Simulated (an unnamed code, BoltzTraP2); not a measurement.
# How the level of theory moves the band edges of ZnS

Wanted: gap, extrema and masses of ZnS under several levels of theory at one cell.

Main program and level: unnamed code; DFT PBEsol, scalar-relativistic, plane waves, PAW, in the first sound run; inputs show where later runs differ.

**What experiment says.**

“Electronic, vibrational, and thermodynamic properties of ZnS (zincblende and rocksalt structure)” (2009, arxiv:0911.5022) quotes from earlier work for ZnS, zincblende (literature value, sample not described, 19 K): band gap (direct gap E0 at Gamma) 3.85 eV [literature value at 19 K; includes electron-phonon renormalization, which the paper puts …].

The database entry behind the starting cell differs from later determinations by our own check (about 0.1 % short), so it need not match the best structure at ambient conditions.

## Step 1: Set-up

The structure is cubic, space group F-43m (No. 216). Conventional cell: a = 5.404 Å, b = 5.404 Å, c = 5.404 Å, α = 90.00°, β = 90.00°, γ = 90.00°. Nearest to Zn lie 4 S at 2.34 Å. Nearest to S lie 4 Zn at 2.34 Å. Farther neighbours and most contacts between anions are not listed.

## Step 2: The cell as tabulated

The cell keeps its given size, so that the results do not carry the functional's error in volume. Symmetry or small forces leave the ions in place.

Input file input.yaml:

```yaml
crystal:
  lattice:
    - [0.0, 2.702, 2.702]
    - [2.702, 0.0, 2.702]
    - [2.702, 2.702, 0.0]
  atoms:
    - { symbol: Zn, position: [0.75, 0.75, 0.75] }
    - { symbol: S, position: [0.0, 0.0, 0.0] }
kpoints:
  mp_grid: { grid: [10, 10, 10] }
hamiltonian:
  xc: pbesol
scf:
  occupations: { method: gaussian, width: 0.02 }
output:
  forces: true
  stress: true
  eigenvalues: true
  populations: true
```

Command:

```console
$ dft run input.yaml --threads 4 --pin off --max-ram 9216MiB --backend cpu --events-out ev --progress --plain --runs-dir out
```

Numbers of over 12 decimals in the logs are rounded to 6 here.

Log:

```text
Engine: dft, x86_64-unknown-linux-gnu
Pseudopotentials: kind: paw
Pseudopotential: Zn, paw, valence charge 12, recommended cutoff 420 eV (normal), Zn.paw
Pseudopotential: S, paw, valence charge 6, recommended cutoff 420 eV (normal), S.paw
Functional definition: PBEsol
  exchange = pbesol_x
  correlation = pbesol_c
Crystal: 2 atoms, lattice volume = 39.454 Å³
[...]
k-point 1: bands = [... 5 lower, -0.1895, 4.8720, 5.5876, 5.5876, 8.2896, 11.8636, 12.1317, 12.1317]
  k-point 2: bands = [... 5 lower, -0.1897, 3.5011, 5.3482, 5.3482, 8.9447, 12.0839, 12.4715, 12.4715]
  k-point 46: bands = [... 5 lower, 0.1977, 1.0532, 2.9359, 2.9742, 10.8423, 11.3416, 13.9074, 14.0858]
--- Löwdin populations: 2 sites ---
  site symbol       q [e]
     0     Zn     10.7310
     1      S      7.0645
  spilling = 0.011358 (of n_electrons = 18.000000)
[key lines of the parts left out:]
SCF converged after 6 iterations
Free energy (F): -4167.433970 eV
Fermi energy:    6.672667 eV
P = ⅓ Tr σ = -1.9726 GPa (-19.726 kbar)
```

Elapsed: 0.93 s, on 4 threads of Intel Xeon Platinum 8375C at 2.90GHz (Ice Lake), shared host; peak memory 0.39 GiB; 2.9 s of CPU time.

This step gave:

| Item | Value |
| --- | --- |
| free energy | -4167.4340 eV |
| pressure | -1.973 GPa |
| energy per atom | -2083.7170 eV |
| volume per atom | 19.73 Å³ |
| VBM k | 0, 0, 0 |
| CBM k | 0, 0, 0 |
| gap on the ground-state mesh | 1.972 eV |
| direct gap on the ground-state mesh | 1.972 eV |

At this level the gap is 1.97 eV on the k-mesh of the self-consistent run, which can miss the band edges.

## Step 3: Effective masses

Central differences along 13 directions give the curvature at each extremum. Two step lengths are used, which the caption names.

input.yaml, the sections that differ from step 2:

```yaml
scf:
  occupations: { method: gaussian, width: 0.01 }
  n_extra_bands: 8
output:
  eigenvalues: true
  eigenstates:
    kpoints:
      - [0.0, 0.0, 0.0]
      - [0.0, 0.003440293, 0.003440293]
      - [0.003440293, 0.0, 0.003440293]
      - [0.003440293, 0.003440293, 0.0]
      - [0.002432655, 0.002432655, 0.004865309]
      - [-0.002432655, 0.002432655, 0.0]
      - [0.002432655, 0.004865309, 0.002432655]
      - [-0.002432655, 0.0, 0.002432655]
      [... 98 more points cut here ...]
checkpoint:
  read: start.run
  write: ck
  compress: false
  write_wavefunctions: false
  write_every: 100000
# crystal, kpoints, hamiltonian: as in step 2
```

Log:

```text
Warning: checkpoint.read: basis.xc_grid differs: saved 2, current 1 (points along each axis for each point of the dense box; where the key is left out runs that use forces, runs that use the stress, dielectric runs by a finite field, finite-displacement phonons, runs of phonons.displacement_patterns under a GGA or a meta-GGA, phonons by method: dfpt, dielectric runs by the response, runs on support functions, runs on [...]
[...]
--- Band table (eV; the first three rows and the last of 47) ---
  k-point 0: bands = [... 5 lower, -0.1883, 5.6863, 5.6863, 5.6863, 7.6587, 11.9603, 11.9603, 11.9603, ... 4 higher]
  k-point 1: bands = [... 5 lower, -0.1897, 4.8720, 5.5875, 5.5875, 8.2895, 11.8635, 12.1317, 12.1317, ... 4 higher]
  k-point 2: bands = [... 5 lower, -0.1898, 3.5011, 5.3481, 5.3481, 8.9447, 12.0838, 12.4715, 12.4715, ... 4 higher]
  k-point 46: bands = [... 5 lower, 0.1976, 1.0531, 2.9359, 2.9742, 10.8423, 11.3416, 13.9074, 14.0858, ... 4 higher]
[key lines of the parts left out:]
SCF converged after 2 iterations
Free energy (F): -4167.434003 eV
Fermi energy:    6.672541 eV
```

It took 1.6 s on 4 threads; peak memory 0.38 GiB.

Numbers from this step:

```
gap                             : 1.972 eV
least direct gap at the extrema : 1.972 eV
```

Principal masses from central differences at 0.008 and 0.03 1/Å; none where several bands meet, where no mass tensor could be fitted or where the gap at the point is too small for a parabola. Band extrema:

```tsv
band	point	k1	k2	k3	valleys in the zone	degeneracy	E - E_VBM (eV)	direct gap there (eV)	m1 (m_e)	m2 (m_e)	m3 (m_e)	DOS mass of one valley (m_e)	conductivity mass (m_e)	non-parabolicity (1/eV)
conduction	Γ	0	0	0	1	1	1.972	1.972	0.162	0.162	0.162	0.162	0.162	-
valence	Γ	0	0	0	1	3	0	1.972	-	-	-	-	-	-
```

The refined gap is 1.972 eV, within a few meV of the value on the ground-state mesh. The valence top is threefold here, which spin–orbit coupling would split.

## Step 4: Ground state, PBE with spin–orbit coupling

This step: DFT PBE, spin-orbit coupling, plane waves, PAW (unnamed code).

input.yaml, the sections that differ from step 3:

```yaml
hamiltonian:
  xc: pbe
  pseudopotentials: { kind: paw_fr }
scf:
  occupations: { method: gaussian, width: 0.01 }
output:
  forces: true
  stress: true
  eigenvalues: true
  populations: true
magnetization:
  noncollinear: true
  spin_orbit: true
# crystal, kpoints: as in step 3
# checkpoint: removed
```

Log:

```text
[...]
non-collinear run that drives no moment, with spin-orbit: no starting moment large enough to seed its density (crystal.atoms[].spin), no starting occupations that ask for one, no magnetisation constraint and no magnetic field, so the semilocal B_xc is pinned to zero
Crystal: 2 atoms, lattice volume = 39.454 Å³
[...]
k-point 2: bands = [... 14 lower, 5.4343, 5.4343, 5.4643, 5.4814, 9.1575, 9.1575, 12.2962, 12.2962, ... 4 higher]
  k-point 46: bands = [... 14 lower, 3.0707, 3.0962, 3.1151, 3.1268, 11.0800, 11.0880, 11.4924, 11.5196, ... 4 higher]
--- Löwdin populations: 2 sites ---
  site symbol       q [e]
     0     Zn     10.7218
     1      S      7.0819
  spilling = 0.010906 (of n_electrons = 18.000000)
[key lines of the parts left out:]
SCF converged after 7 iterations
Magnetization: |M| = 0.0000 μB,  M = (+0.0000, +0.0000, +0.0000) μB
Free energy (F): -4222.803392 eV
Fermi energy:    6.851336 eV
P = ⅓ Tr σ = 1.5860 GPa (15.860 kbar)
```

It took 2.5 s on 4 threads; peak memory 0.55 GiB.

Numbers from this step:

| Quantity | Value |
| --- | --- |
| free energy | -4222.8034 eV |
| pressure | 1.586 GPa |
| energy per atom | -2111.4017 eV |
| gap on the ground-state mesh | 2.089 eV |
| direct gap on the ground-state mesh | 2.089 eV |

Between step 2 and this run (PBE spin-orbit and smearing width 0.01 eV) the value for the gap on the ground-state mesh moves from 1.97 eV to 2.09 eV.

## Step 5: Effective masses, PBE with spin–orbit coupling

input.yaml, the sections that differ from step 4:

```yaml
scf:
  occupations: { method: gaussian, width: 0.01 }
  n_extra_bands: 16
output:
  eigenvalues: true
  eigenstates:
    kpoints:
      - [0.0, 0.0, 0.0]
      - [0.0, 0.003440293, 0.003440293]
      - [0.003440293, 0.0, 0.003440293]
      - [0.003440293, 0.003440293, 0.0]
      - [0.002432655, 0.002432655, 0.004865309]
      - [-0.002432655, 0.002432655, 0.0]
      - [0.002432655, 0.004865309, 0.002432655]
      - [-0.002432655, 0.0, 0.002432655]
      [... 98 more points cut here ...]
checkpoint:
  read: start.run
  write: ck
  compress: false
  write_wavefunctions: false
  write_every: 100000
# crystal, kpoints, hamiltonian, magnetization: as in step 4
```

Log:

```text
[...]
Crystal: 2 atoms, lattice volume = 39.454 Å³
Basis set: ecut = 420 eV, 749 PW (Γ)
Bands: 34, of which v1, the nominal top of the filled ones, is band 18 counted from 1 (17 counted from 0)
Symmetry: 24 space group operations + 24 with time reversal
[...]
k-points: 47 of 1000 (time reversal used)
[...]
k-point 0: bands = [... 14 lower, 5.8068, 5.8068, 5.8068, 5.8068, 7.8960, 7.8960, 12.0546, 12.0546, ... 12 higher]
  k-point 1: bands = [... 14 lower, 5.6709, 5.6709, 5.7041, 5.7148, 8.5065, 8.5065, 12.0506, 12.0506, ... 12 higher]
  k-point 2: bands = [... 14 lower, 5.4344, 5.4344, 5.4643, 5.4815, 9.1576, 9.1576, 12.2963, 12.2963, ... 12 higher]
  k-point 46: bands = [... 14 lower, 3.0707, 3.0963, 3.1152, 3.1269, 11.0802, 11.0882, 11.4924, 11.5196, ... 12 higher]
[key lines of the parts left out:]
SCF converged after 3 iterations
Magnetization: |M| = 0.0000 μB,  M = (+0.0000, +0.0000, +0.0000) μB
Free energy (F): -4222.803419 eV
Fermi energy:    6.851421 eV
```

Wall time 7.4 s (4 threads); peak memory 0.54 GiB.

This step gave:

```
gap                             : 2.089 eV
valence splittings              : 0.0589 eV below the top, at the valence-band maximum
split-off energy at Γ           : 0.0589 eV
least direct gap at the extrema : 2.089 eV
```

Principal masses from central differences at 0.008 and 0.03 1/Å; none where several bands meet, where no mass tensor could be fitted or where the gap at the point is too small for a parabola. Band extrema:

```tsv
band	point	k1	k2	k3	valleys in the zone	degeneracy	E - E_VBM (eV)	direct gap there (eV)	m1 (m_e)	m2 (m_e)	m3 (m_e)	DOS mass of one valley (m_e)	conductivity mass (m_e)	non-parabolicity (1/eV)
conduction	Γ	0	0	0	1	2	2.089	2.089	0.171	0.171	0.171	0.171	0.171	-
valence	Γ	0	0	0	1	4	0	2.089	-	-	-	-	-	-
```

The gap goes from 1.97 eV at the first level to 2.09 eV.

## Step 6: Self-consistent run, BLYP

This step: DFT BLYP, scalar-relativistic, plane waves, PAW (unnamed code).

input.yaml, the sections that differ from step 5:

```yaml
hamiltonian:
  xc: blyp
scf:
  occupations: { method: gaussian, width: 0.01 }
output:
  forces: true
  stress: true
  eigenvalues: true
  populations: true
# crystal, kpoints: as in step 5
# magnetization: removed
# checkpoint: removed
```

Log:

```text
[...]
Crystal: 2 atoms, lattice volume = 39.454 Å³
Basis set: ecut = 420 eV, 749 PW (Γ), exchange–correlation on 54×54×54 points (8 copies of the dense FFT grid, shifted against one another)
Bands: 13, of which v1, the nominal top of the filled ones, is band 9 counted from 1 (8 counted from 0)
Symmetry: 24 space group operations
[...]
k-points: 47 of 1000 (time reversal used)
[...]
k-point 1: bands = [... 5 lower, 0.1992, 5.3590, 6.0526, 6.0526, 8.8494, 12.4842, 12.7315, 12.7315]
  k-point 2: bands = [... 5 lower, 0.1993, 4.0057, 5.8195, 5.8195, 9.5008, 12.7274, 13.0676, 13.0676]
  k-point 46: bands = [... 5 lower, 0.5815, 1.5618, 3.5057, 3.5184, 11.5827, 11.8269, 14.5460, 14.8064]
--- Löwdin populations: 2 sites ---
  site symbol       q [e]
     0     Zn     10.7276
     1      S      7.0824
  spilling = 0.010553 (of n_electrons = 18.000000)
[key lines of the parts left out:]
SCF converged after 6 iterations
Free energy (F): -4236.803450 eV
Fermi energy:    7.194196 eV
P = ⅓ Tr σ = 5.4143 GPa (54.143 kbar)
```

It took 0.9 s on 4 threads; peak memory 0.39 GiB; 2.8 s of CPU time.

Numbers from this step:

| Item | Value |
| --- | --- |
| free energy | -4236.8034 eV |
| pressure | 5.414 GPa |
| energy per atom | -2118.4017 eV |
| gap on the ground-state mesh | 2.091 eV |
| direct gap on the ground-state mesh | 2.091 eV |

Against step 2 (now BLYP and smearing width 0.01 eV), the gap on the ground-state mesh goes from 1.97 to 2.09 eV.

## Step 7: Curvature at the band edges, BLYP

Against step 3, at the same geometry, the functional changes.

input.yaml, the sections that differ from step 6:

```yaml
scf:
  occupations: { method: gaussian, width: 0.01 }
  n_extra_bands: 8
output:
  eigenvalues: true
  eigenstates:
    kpoints:
      - [0.0, 0.0, 0.0]
      - [0.0, 0.003440293, 0.003440293]
      - [0.003440293, 0.0, 0.003440293]
      - [0.003440293, 0.003440293, 0.0]
      - [0.002432655, 0.002432655, 0.004865309]
      - [-0.002432655, 0.002432655, 0.0]
      - [0.002432655, 0.004865309, 0.002432655]
      - [-0.002432655, 0.0, 0.002432655]
      [... 98 more points cut here ...]
checkpoint:
  read: start.run
  write: ck
  compress: false
  write_wavefunctions: false
  write_every: 100000
# crystal, kpoints, hamiltonian: as in step 6
```

Total energies of two functionals don't compare.

Log:

```text
[...]
Crystal: 2 atoms, lattice volume = 39.454 Å³
Basis set: ecut = 420 eV, 749 PW (Γ), exchange–correlation on 54×54×54 points (8 copies of the dense FFT grid, shifted against one another)
Bands: 17, of which v1, the nominal top of the filled ones, is band 9 counted from 1 (8 counted from 0)
Symmetry: 24 space group operations
[...]
k-points: 47 of 1000 (time reversal used)
[...]
--- Band table (eV; the first three rows and the last of 47) ---
  k-point 0: bands = [... 5 lower, 0.2007, 6.1484, 6.1484, 6.1484, 8.2399, 12.5644, 12.5644, 12.5644, ... 4 higher]
  k-point 1: bands = [... 5 lower, 0.1995, 5.3590, 6.0526, 6.0526, 8.8494, 12.4843, 12.7315, 12.7315, ... 4 higher]
  k-point 2: bands = [... 5 lower, 0.1996, 4.0058, 5.8196, 5.8196, 9.5008, 12.7274, 13.0677, 13.0677, ... 4 higher]
  k-point 46: bands = [... 5 lower, 0.5817, 1.5618, 3.5056, 3.5184, 11.5827, 11.8269, 14.5461, 14.8064, ... 4 higher]
[key lines of the parts left out:]
SCF converged after 2 iterations
Free energy (F): -4236.803450 eV
Fermi energy:    7.194214 eV
```

It took 1.5 s on 4 threads; peak memory 0.36 GiB.

Numbers from this step:

```yaml
gap: 2.091 eV
gap_on_the_ground_state_mesh: 2.092 eV
direct_gap_on_the_ground_state_mesh: 2.092 eV
least_direct_gap_at_the_extrema: 2.091 eV
```

Principal masses from central differences at 0.008 and 0.03 1/Å; none where several bands meet, where no mass tensor could be fitted or where the gap at the point is too small for a parabola. Band extrema:

```tsv
band	point	k1	k2	k3	valleys in the zone	degeneracy	E - E_VBM (eV)	direct gap there (eV)	m1 (m_e)	m2 (m_e)	m3 (m_e)	DOS mass of one valley (m_e)	conductivity mass (m_e)	non-parabolicity (1/eV)
conduction	Γ	0	0	0	1	1	2.091	2.091	0.171	0.171	0.171	0.171	0.171	-
valence	Γ	0	0	0	1	3	0	2.091	-	-	-	-	-	-
```

The gap goes from 1.97 eV at the first level to 2.09 eV.

## Step 8: Ground state, r2SCAN

The same cell under r2SCAN, with the cutoff that its files recommend.

This step: DFT r2SCAN, scalar-relativistic, plane waves, PAW (unnamed code).

input.yaml, the sections that differ from step 7:

```yaml
hamiltonian:
  xc: r2scan
scf:
  occupations: { method: gaussian, width: 0.01 }
output:
  forces: true
  stress: true
  eigenvalues: true
  populations: true
# crystal, kpoints: as in step 7
# checkpoint: removed
```

Log:

```text
[...]
Crystal: 2 atoms, lattice volume = 39.454 Å³
Basis set: ecut = 500 eV, 965 PW (Γ), exchange–correlation on 120×120×120 points (64 copies of the dense FFT grid, shifted against one another)
Bands: 13, of which v1, the nominal top of the filled ones, is band 9 counted from 1 (8 counted from 0)
Symmetry: 24 space group operations
[...]
k-point 1: bands = [... 5 lower, -0.4512, 4.7481, 5.4096, 5.4096, 8.7551, 12.2864, 12.5564, 12.5564]
  k-point 2: bands = [... 5 lower, -0.4511, 3.3665, 5.1683, 5.1683, 9.4122, 12.5270, 12.9014, 12.9014]
  k-point 46: bands = [... 5 lower, -0.0661, 0.8742, 2.7468, 2.7659, 11.1584, 11.7454, 14.4508, 14.5613]
--- Löwdin populations: 2 sites ---
  site symbol       q [e]
     0     Zn     10.6942
     1      S      7.1166
  spilling = 0.010514 (of n_electrons = 18.000000)
[key lines of the parts left out:]
SCF converged after 6 iterations
Free energy (F): -4233.449798 eV
Fermi energy:    6.841137 eV
P = ⅓ Tr σ = -0.6403 GPa (-6.403 kbar)
```

It took 1.4 s on 4 threads; peak memory 0.49 GiB.

This step gave:

| Item | Value |
| --- | --- |
| free energy | -4233.4498 eV |
| pressure | -0.6403 GPa |
| energy per atom | -2116.7249 eV |
| gap on the ground-state mesh | 2.665 eV |
| direct gap on the ground-state mesh | 2.665 eV |

Against step 6 (now r2SCAN and cutoff 500 eV), the gap on the ground-state mesh goes from 2.09 to 2.66 eV.

## Step 9: Curvature at the band edges, r2SCAN

The geometry of step 7 again, with the functional and the cutoff changed.

input.yaml, the sections that differ from step 8:

```yaml
scf:
  occupations: { method: gaussian, width: 0.01 }
  n_extra_bands: 8
output:
  eigenvalues: true
  eigenstates:
    kpoints:
      - [0.0, 0.0, 0.0]
      - [0.0, 0.003440293, 0.003440293]
      - [0.003440293, 0.0, 0.003440293]
      - [0.003440293, 0.003440293, 0.0]
      - [0.002432655, 0.002432655, 0.004865309]
      - [-0.002432655, 0.002432655, 0.0]
      - [0.002432655, 0.004865309, 0.002432655]
      - [-0.002432655, 0.0, 0.002432655]
      [... 98 more points cut here ...]
checkpoint:
  read: start.run
  write: ck
  compress: false
  write_wavefunctions: false
  write_every: 100000
# crystal, kpoints, hamiltonian: as in step 8
```

The cutoff isn't typed and follows the default for these files.

Log:

```text
[...]
Crystal: 2 atoms, lattice volume = 39.454 Å³
Basis set: ecut = 500 eV, 965 PW (Γ), exchange–correlation on 120×120×120 points (64 copies of the dense FFT grid, shifted against one another)
Bands: 17, of which v1, the nominal top of the filled ones, is band 9 counted from 1 (8 counted from 0)
Symmetry: 24 space group operations
[...]
k-points: 47 of 1000 (time reversal used)
[...]
--- Band table (eV; the first three rows and the last of 47) ---
  k-point 0: bands = [... 5 lower, -0.4500, 5.5086, 5.5086, 5.5086, 8.1736, 12.3805, 12.3805, 12.3805, ... 4 higher]
  k-point 1: bands = [... 5 lower, -0.4512, 4.7480, 5.4096, 5.4096, 8.7551, 12.2864, 12.5564, 12.5564, ... 4 higher]
  k-point 2: bands = [... 5 lower, -0.4511, 3.3665, 5.1683, 5.1683, 9.4122, 12.5270, 12.9014, 12.9014, ... 4 higher]
  k-point 46: bands = [... 5 lower, -0.0661, 0.8742, 2.7468, 2.7659, 11.1584, 11.7454, 14.4508, 14.5613, ... 4 higher]
[key lines of the parts left out:]
SCF converged after 2 iterations
Free energy (F): -4233.449798 eV
Fermi energy:    6.841101 eV
```

It took 2.1 s on 4 threads; peak memory 0.49 GiB.

This step gave:

| Item | Value |
| --- | --- |
| gap | 2.665 eV |
| least direct gap at the extrema | 2.665 eV |

Principal masses from central differences at 0.008 and 0.03 1/Å; none where several bands meet, where no mass tensor could be fitted or where the gap at the point is too small for a parabola. Band extrema:

```tsv
band	point	k1	k2	k3	valleys in the zone	degeneracy	E - E_VBM (eV)	direct gap there (eV)	m1 (m_e)	m2 (m_e)	m3 (m_e)	DOS mass of one valley (m_e)	conductivity mass (m_e)	non-parabolicity (1/eV)
conduction	Γ	0	0	0	1	1	2.665	2.665	0.192	0.192	0.192	0.192	0.192	-
valence	Γ	0	0	0	1	3	0	2.665	-	-	-	-	-	-
```

The gap goes from 1.97 eV at the first level to 2.67 eV.

(Part 1 of 2 ends here.)

[Launcher and loader lines and one remark on files are left out of these logs.]

[Logs are printed without paths, hosts, clocks, repeated set-up lines and the standing remarks that a program may print on its own settings, such as how far it seeks lower states.]

[Hosts, paths, dates, database ids (printed as entryN), source tags and the programs' standing remarks are cut or masked in the printed files.]
